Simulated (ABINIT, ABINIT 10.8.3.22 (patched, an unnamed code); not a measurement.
## A GW run on RbBr (Pm-3m) in ABINIT, with inputs changed

What do changed inputs do to GW on RbBr (Pm-3m)?

Calculated with ABINIT 10.8.3.22 (patched build); LDA and many-body steps on it, plane waves.

## (1) Starting point

It takes space group Pm-3m (No. 221, cubic). Conventional cell: a = 4.126 Å, b = 4.126 Å, c = 4.126 Å, α = 90.00°, β = 90.00°, γ = 90.00°. Nearest to Rb lie 8 Br at 3.57 Å. Br has 8 Rb at 3.57 Å nearest. Farther neighbours and most contacts between anions are not listed.

The cell and positions are those that the Materials Project relaxed with its own functionals (PBE, PBE+U or r2SCAN), kept fixed. This is not the form that RbBr usually takes at ambient conditions.

## (2) Screening, 4×4×4 mesh, 54 bands, screening to 114.3 eV

This step: ABINIT 10.8.3.22 (patched build); RPA screening on LDA, plane waves, norm-conserving pseudopotentials.

The RPA dielectric matrix is built and inverted for each q.

File run.abi:

```
acell 3*1.0 Angstrom
rprim 
  4.126077300000 0.000000000000 0.000000000000
  0.000000000000 4.126077300000 0.000000000000
  0.000000000000 0.000000000000 4.126077300000
ntypat 2
znucl 37 35
natom 2
typat 1 2
xred 
  0.000000000000 0.000000000000 0.000000000000
  0.500000000000 0.500000000000 0.500000000000
pp_dirpath "pseudos"
pseudos "Rb.upf, Br.upf"
ecut 18
ngkpt 4 4 4
nshiftk 1
shiftk 0 0 0
kptopt 1
chksymbreak 0
istwfk *1
occopt 1
irdwfk 1
optdriver 3
nband 54
ecuteps 4.2
inclvkb 2
awtr 1
symchi 1
indata_prefix "in"
outdata_prefix "out"
tmpdata_prefix "tmp"
```

Launch:

```
$ abinit run.abi > log
```

The log of the run:

```text
.Version 10.8.3.22 of ABINIT. v10.8.2 released Aug 2026.

 Symmetries : space group Pm -3 m (#221); Bravais cP (primitive cubic)
[... echo of the input left out ...]
== DATASET  1 ==================================================================
-   mpi_nproc: 1, omp_nthreads: -1 (-1 if OMP is not activated)

--- !DatasetInfo
iteration_state: {dtset: 1, }
dimensions: {natom: 2, nkpt: 10, mband: 54, nsppol: 1, nspinor: 1, nspden: 1, mpw: 1750, }
cutoff_energies: {ecut:  18.0, pawecutdg:  -1.0, }
electrons: {nelect:   1.60000000E+01, charge:   0.00000000E+00, occopt:   1.00000000E+00, tsmear:   1.00000000E-02, }

 SCREENING: Calculation of the susceptibility and dielectric matrices

 Based on a program developped by R.W. Godby, V. Olevano, G. Onida, and L. Reining.
 Incorporated in ABINIT by V. Olevano, G.-M. Rignanese, and M. Torrent.
.Using double precision arithmetic ; gwpc =  8

[... cell and pseudopotentials left out ...]
--------------------------------------------------------------------------------

 ==== K-mesh for the wavefunctions ====
 Number of points in the irreducible wedge :    10
[... list of points left out ...]
 Together with 48 symmetry operations and time-reversal symmetry
 yields    64 points in the full Brillouin Zone.

 ==== Q-mesh for the screening function ====
 Number of points in the irreducible wedge :    10
[... list of points left out ...]
 Together with 48 symmetry operations and time-reversal symmetry
 yields    64 points in the full Brillouin Zone.

 setmesh: FFT mesh size selected  =    24x   24x   24
          total number of points  =        13824

 vcoul_init : cutoff-mode = AUXILIARY_FUNCTION
 q-points for optical limit:   1
     1)      0.000010    0.000020    0.000030

- screening: taking advantage of time-reversal symmetry
- Maximum band index for partially occupied states nbvw = 8
- Remaining bands to be divided among processors   nbcw = 46
- Number of bands treated by each node ~46

 Number of electrons calculated from density =   16.0000; Expected =   16.0000
 average of density, n =  0.033753
 r_s =    1.9196
 omega_plasma =   17.7219 [eV]

 calculating chi0 at frequencies [eV] :
  1    0.000000E+00    0.000000E+00
  2    0.000000E+00    1.772194E+01

--------------------------------------------------------------------------------
  q-point number  1        q = ( 0.000000, 0.000000, 0.000000) [r.l.u.]
--------------------------------------------------------------------------------
[... chi0 elements left out ...]
 For q-point:  0.000010 0.000020 0.000030
  dielectric constant =   2.8544
  dielectric constant without local fields =   3.3887

  Average fulfillment of the sum rule on Im[epsilon] for q-point    1 :     68.51  [%]
[... wings left out ...]
  q-point number  2        q = ( 0.250000, 0.000000, 0.000000) [r.l.u.]
--------------------------------------------------------------------------------
[... chi0 elements left out ...]
  Average fulfillment of the sum rule on Im[epsilon] for q-point    2 :     86.91  [%]

 [... 8 further q-points ...]
```

Elapsed: 24 s, on 1 MPI rank of Arm Neoverse V2, shared host; peak memory 0.19 GiB.

This step gave:

- ε∞ with local fields, on this mesh, along the program's q direction: 2.854
- the same without local fields: 3.389
- plasma frequency: 17.72 eV
- plane waves in the screening matrix: 179

Local fields lower ε∞ by 16 %. On a Γ-centred mesh this coarse the value itself is usually too large, while a short band sum pulls it down.

## (3) Base

The self-energy is evaluated for the states that the input lists, and the levels follow from it, in one-shot runs by the linearised quasiparticle equation.

This step: G0W0 on LDA, plane waves, norm-conserving pseudopotentials.

Changes to run.abi since step 2:

```diff
@@ -23,8 +23,17 @@
 irdwfk 1
-optdriver 3
+optdriver 4
 nband 54
+gwcalctyp 0
+ecutsigx 18
+symsigma 1
+nkptgw 2
+kptgw 
+  0.5000000000 0.5000000000 0.0000000000
+  0.0000000000 0.0000000000 0.0000000000
+bdgw 
+  6 10
+  6 11
 ecuteps 4.2
-inclvkb 2
-awtr 1
-symchi 1
+irdscr 1
+ppmodel 1
 indata_prefix "in"
```

Launch:

```
$ abinit run.abi > log
```

The log of the run:

```text
.Version 10.8.3.22 of ABINIT. v10.8.2 released Aug 2026.

 Symmetries : space group Pm -3 m (#221); Bravais cP (primitive cubic)
[... echo of the input left out ...]
== DATASET  1 ==================================================================
-   mpi_nproc: 1, omp_nthreads: -1 (-1 if OMP is not activated)

--- !DatasetInfo
iteration_state: {dtset: 1, }
dimensions: {natom: 2, nkpt: 10, mband: 54, nsppol: 1, nspinor: 1, nspden: 1, mpw: 1750, }
cutoff_energies: {ecut:  18.0, pawecutdg:  -1.0, }
electrons: {nelect:   1.60000000E+01, charge:   0.00000000E+00, occopt:   1.00000000E+00, tsmear:   1.00000000E-02, }

 SIGMA: Calculation of the GW corrections

 Based on a program developped by R.W. Godby, V. Olevano, G. Onida, and L. Reining.
 Incorporated in ABINIT by V. Olevano, G.-M. Rignanese, and M. Torrent.
.Using double precision arithmetic ; gwpc =  8

[... cell and pseudopotentials left out ...]
--------------------------------------------------------------------------------

 ==== K-mesh for the wavefunctions ====
 Number of points in the irreducible wedge :    10
[... list of points left out ...]
 Together with 48 symmetry operations and time-reversal symmetry
 yields    64 points in the full Brillouin Zone.

 ==== Q-mesh for screening function ====
 Number of points in the irreducible wedge :    10
[... list of points left out ...]
 Together with 48 symmetry operations and time-reversal symmetry
 yields    64 points in the full Brillouin Zone.

 vcoul_init : cutoff-mode = AUXILIARY_FUNCTION
 q-points for optical limit:   1
     1)      0.000010    0.000020    0.000030
 setmesh: FFT mesh size selected  =    30x   30x   30
          total number of points  =        27000

 Number of electrons calculated from density =   16.0000; Expected =   16.0000
 average of density, n =  0.033753
 r_s =    1.9196
 omega_plasma =   17.7219 [eV]

 === KS Band Gaps ===
  >>>> For spin  1
   Minimum direct gap =   3.8318 [eV], located at k-point      :   0.0000  0.0000  0.0000
   Fundamental gap    =   3.6730 [eV], Top of valence bands at :   0.5000  0.5000  0.0000
                                       Bottom of conduction at :   0.0000  0.0000  0.0000
 SIGMA fundamental parameters:
 PLASMON POLE MODEL  1
 number of plane-waves for SigmaX                 1743
 number of plane-waves for SigmaC and W            179
 number of plane-waves for wavefunctions          1743
 number of bands                                    54
 number of independent spin polarizations            1
 number of spinorial components                      1
 number of k-points in IBZ                          10
 number of q-points in IBZ                          10
 number of symmetry operations                      48
 number of k-points in BZ                           64
 number of q-points in BZ                           64
 number of frequencies for dSigma/dE                 9
 frequency step for dSigma/dE [eV]                0.25
 number of omega for Sigma on real axis              0
 max omega for Sigma on real axis  [eV]           0.00
 zcut for avoiding poles [eV]                     0.10

 EPSILON^-1 parameters (SCR file):
 dimension of the eps^-1 matrix on file            179
 dimension of the eps^-1 matrix used               179
 number of plane-waves for wavefunctions          1743
 number of bands                                    54
 number of q-points in IBZ                          10
 number of frequencies                               2
 number of real frequencies                          1
 number of imag frequencies                          1

 matrix elements of self-energy operator (all in [eV])

 Perturbative Calculation

--- !SelfEnergy_ee
iteration_state: {dtset: 1, }
kpoint     : [   0.500,    0.500,    0.000, ]
spin       : 1
KS_gap     :    4.993
QP_gap     :    7.559
Delta_QP_KS:    2.566
data: !SigmaeeData |
     Band     E0 <VxcDFT>   SigX SigC(E0)      Z dSigC/dE  Sig(E)    E-E0       E
        6  -1.140 -12.018 -16.113   2.385   0.804  -0.244 -13.393  -1.375  -2.515
        7  -1.140 -12.018 -16.113   2.385   0.804  -0.244 -13.393  -1.375  -2.515
        8  -0.062 -12.756 -16.559   2.273   0.808  -0.238 -13.992  -1.236  -1.298
        9   4.931  -7.756  -3.282  -2.923   0.857  -0.166  -6.426   1.330   6.262
       10   5.895  -8.394  -3.752  -2.903   0.855  -0.170  -6.907   1.486   7.381

--- !SelfEnergy_ee
iteration_state: {dtset: 1, }
kpoint     : [   0.000,    0.000,    0.000, ]
spin       : 1
KS_gap     :    3.832
QP_gap     :    6.298
Delta_QP_KS:    2.466
data: !SigmaeeData |
     Band     E0 <VxcDFT>   SigX SigC(E0)      Z dSigC/dE  Sig(E)    E-E0       E
        6  -0.221 -12.661 -16.491   2.278   0.808  -0.238 -13.915  -1.253  -1.474
        7  -0.221 -12.661 -16.491   2.278   0.808  -0.238 -13.915  -1.253  -1.474
        8  -0.221 -12.661 -16.491   2.278   0.808  -0.238 -13.915  -1.253  -1.474
        9   3.611  -7.954  -3.630  -2.909   0.857  -0.167  -6.742   1.213   4.824
       10   5.256  -7.801  -3.306  -2.870   0.857  -0.167  -6.408   1.392   6.649
       11   5.256  -7.801  -3.306  -2.870   0.857  -0.167  -6.408   1.392   6.649

== END DATASET(S) ==============================================================
================================================================================

 -outvars: echo values of variables after computation  --------
           etotal      0.0000000000E+00
            nband          54
             nkpt          10
          spgroup         221
 [... the other variables as echoed above ...]

 Calculation completed.
```

Elapsed: 12 s, on 1 MPI rank; peak memory 0.21 GiB.

This step gave:

| Property | Result |
| --- | --- |
| G0W0 gap on the points computed | 6.122 eV |
| starting gap on the mesh | 3.673 eV |
| k of the valence top | 0.5, 0.5, 0 |
| k of the conduction bottom | 0, 0, 0 |
| Z at the valence top | 0.808 |
| Z at the conduction bottom | 0.857 |
| least direct G0W0 gap on the computed points | 6.298 eV |

The gap on the mesh goes from 3.67 eV to 6.12 eV, a correction of +2.45 eV.

## (4) Unknown plasmon-pole model

Changes to run.abi since step 3:

```diff
@@ -37,3 +37,3 @@
 irdscr 1
-ppmodel 1
+ppmodel 7
 indata_prefix "in"
```

Launch:

```
$ abinit run.abi > log
```

The log of the run:

```text
.Version 10.8.3.22 of ABINIT. v10.8.2 released Aug 2026.

 Symmetries : space group Pm -3 m (#221); Bravais cP (primitive cubic)
================================================================================
 Values of the parameters that define the memory need of the present run
     intxc =       0    ionmov =       0      iscf =       7    lmnmax =       6
     lnmax =       6     mgfft =      30  mpssoang =       3    mqgrid =    3001
     natom =       2  nloc_mem =       1    nspden =       1   nspinor =       1
    nsppol =       1      nsym =      48    n1xccc =    2501    ntypat =       2
    occopt =       1   xclevel =       1
-    mband =          54        mffmem =           1         mkmem =          10
       mpw =        1750          nfft =       27000          nkpt =          10
================================================================================
  Rough estimation (10% accuracy) of disk space for files :
================================================================================

--------------------------------------------------------------------------------
------------- Echo of variables that govern the present computation ------------
--------------------------------------------------------------------------------
 -outvars: echo values of preprocessed input variables --------
            acell      1.8897261259E+00  1.8897261259E+00  1.8897261259E+00 Bohr

             bdgw           6      10       6      11
      chksymbreak           0
             ecut      1.80000000E+01 Hartree
          ecuteps      4.20000000E+00 Hartree
         ecutsigx      1.80000000E+01 Hartree
          ecutwfn      1.80000000E+01 Hartree
-          fftalg         112
           irdscr           1
           irdwfk           1

[...]
--- l  ekb(1:nproj) -->
[...]
pspatm: atomic psp has been read  and splines computed

- Br Generated using ONCVPSP code by D. R. Hamann
- 35.00000   7.00000  180309                  znucl, zion, pspdat
12 -1012 2 -1 1084                            pspcod,pspxc,lmax,lloc,mmax
     nproj     2     2     2
  pspatm : epsatm=   10.24179696
         --- l  ekb(1:nproj) -->
[...]
1    5.485988    0.898697
             2    2.423121    0.400160
 pspatm: atomic psp has been read  and splines computed

   7.14764028E+02                                ecore*ucvol(ha*bohr**3)
--------------------------------------------------------------------------------

 ==== K-mesh for the wavefunctions ====
 Number of points in the irreducible wedge :    10
 Reduced coordinates and weights :

     1)     0.00000000E+00  0.00000000E+00  0.00000000E+00       0.01563
     2)     2.50000000E-01  0.00000000E+00  0.00000000E+00       0.09375
     3)     5.00000000E-01  0.00000000E+00  0.00000000E+00       0.04688
[...]
Together with 48 symmetry operations and time-reversal symmetry
 yields    64 points in the full Brillouin Zone.

 ==== Q-mesh for screening function ====
 Number of points in the irreducible wedge :    10
 Reduced coordinates and weights :

[...]
9)     5.00000000E-01  5.00000000E-01  2.50000000E-01       0.09375
    10)     5.00000000E-01  5.00000000E-01  5.00000000E-01       0.01563

 Together with 48 symmetry operations and time-reversal symmetry
 yields    64 points in the full Brillouin Zone.

 vcoul_init : cutoff-mode = AUXILIARY_FUNCTION
 q-points for optical limit:   1
     1)      0.000010    0.000020    0.000030
 setmesh: FFT mesh size selected  =    30x   30x   30
          total number of points  =        27000

 Number of electrons calculated from density =   16.0000; Expected =   16.0000
 average of density, n =  0.033753
 r_s =    1.9196
 omega_plasma =   17.7219 [eV]

--- !BUG
message: |
    Wrong ppm%model: 7

  Action: contact ABINIT group (please attach the output of `abinit -b`)

--- from the log ---
Wrong ppm%model: 7
```

The job ended after 1.5 s (1 MPI rank; peak memory 0.12 GiB).

The run stopped with an error after 1.5 s.

The program's words: Wrong ppm%model: 7

The fault put into this input: unknown plasmon-pole model.

## (5) Side by side

Times are wall times on 1 MPI rank of Arm Neoverse V2, shared host, good to a factor of about two. A run's time includes the screening step that it read.

```csv
run,mesh,bands,screening cutoff (eV),DFT gap (eV),gap on the mesh (eV),direct (eV),ε∞ used,time
base,4×4×4,54,114.3,3.673,6.122,6.298,2.85,36 s
```

## (6) What came out

* base: 6.122 eV
* known limits: not at the basis limit; no spin-orbit coupling; coarse k mesh

In words: Bands and cutoff are finite, so the gap is not at the basis limit. The miss can reach some tenths of an eV and take either sign; the mesh is an error of its own. In the G0W0 run levels were corrected at 2 k points alone, so a gap called «on the mesh» is the least over those, and an edge elsewhere would be missed. The 4×4×4 mesh is coarse for this cell, which bears on the long-range parts of exchange and screening. The many-body steps are scalar-relativistic: spin-orbit coupling is not in them.

[Paths, hosts, dates, memory and timing lines, banners, echoed tables and standing remarks are left out of the program output.]

[Logs are printed without paths, hosts, clocks, repeated set-up lines and the standing remarks that a program may print on its own settings, such as how far it seeks lower states.]

[Runs of the session that timed out or met a known fault of the program may be left out.]

[Hosts, paths, dates, database ids (printed as entryN), source tags and the programs' standing remarks are cut or masked in the printed files.]

[G0W0 gaps are taken among the corrected bands and points alone; a level outside them can change the order at an edge.]

[Where the unnamed code stands beside ABINIT at settings called matched, ABINIT's density can come from a denser mesh and the files from another edition; pairs whose starting gaps differed by over 0.03 eV were left out, so agreement reads better than it is.]
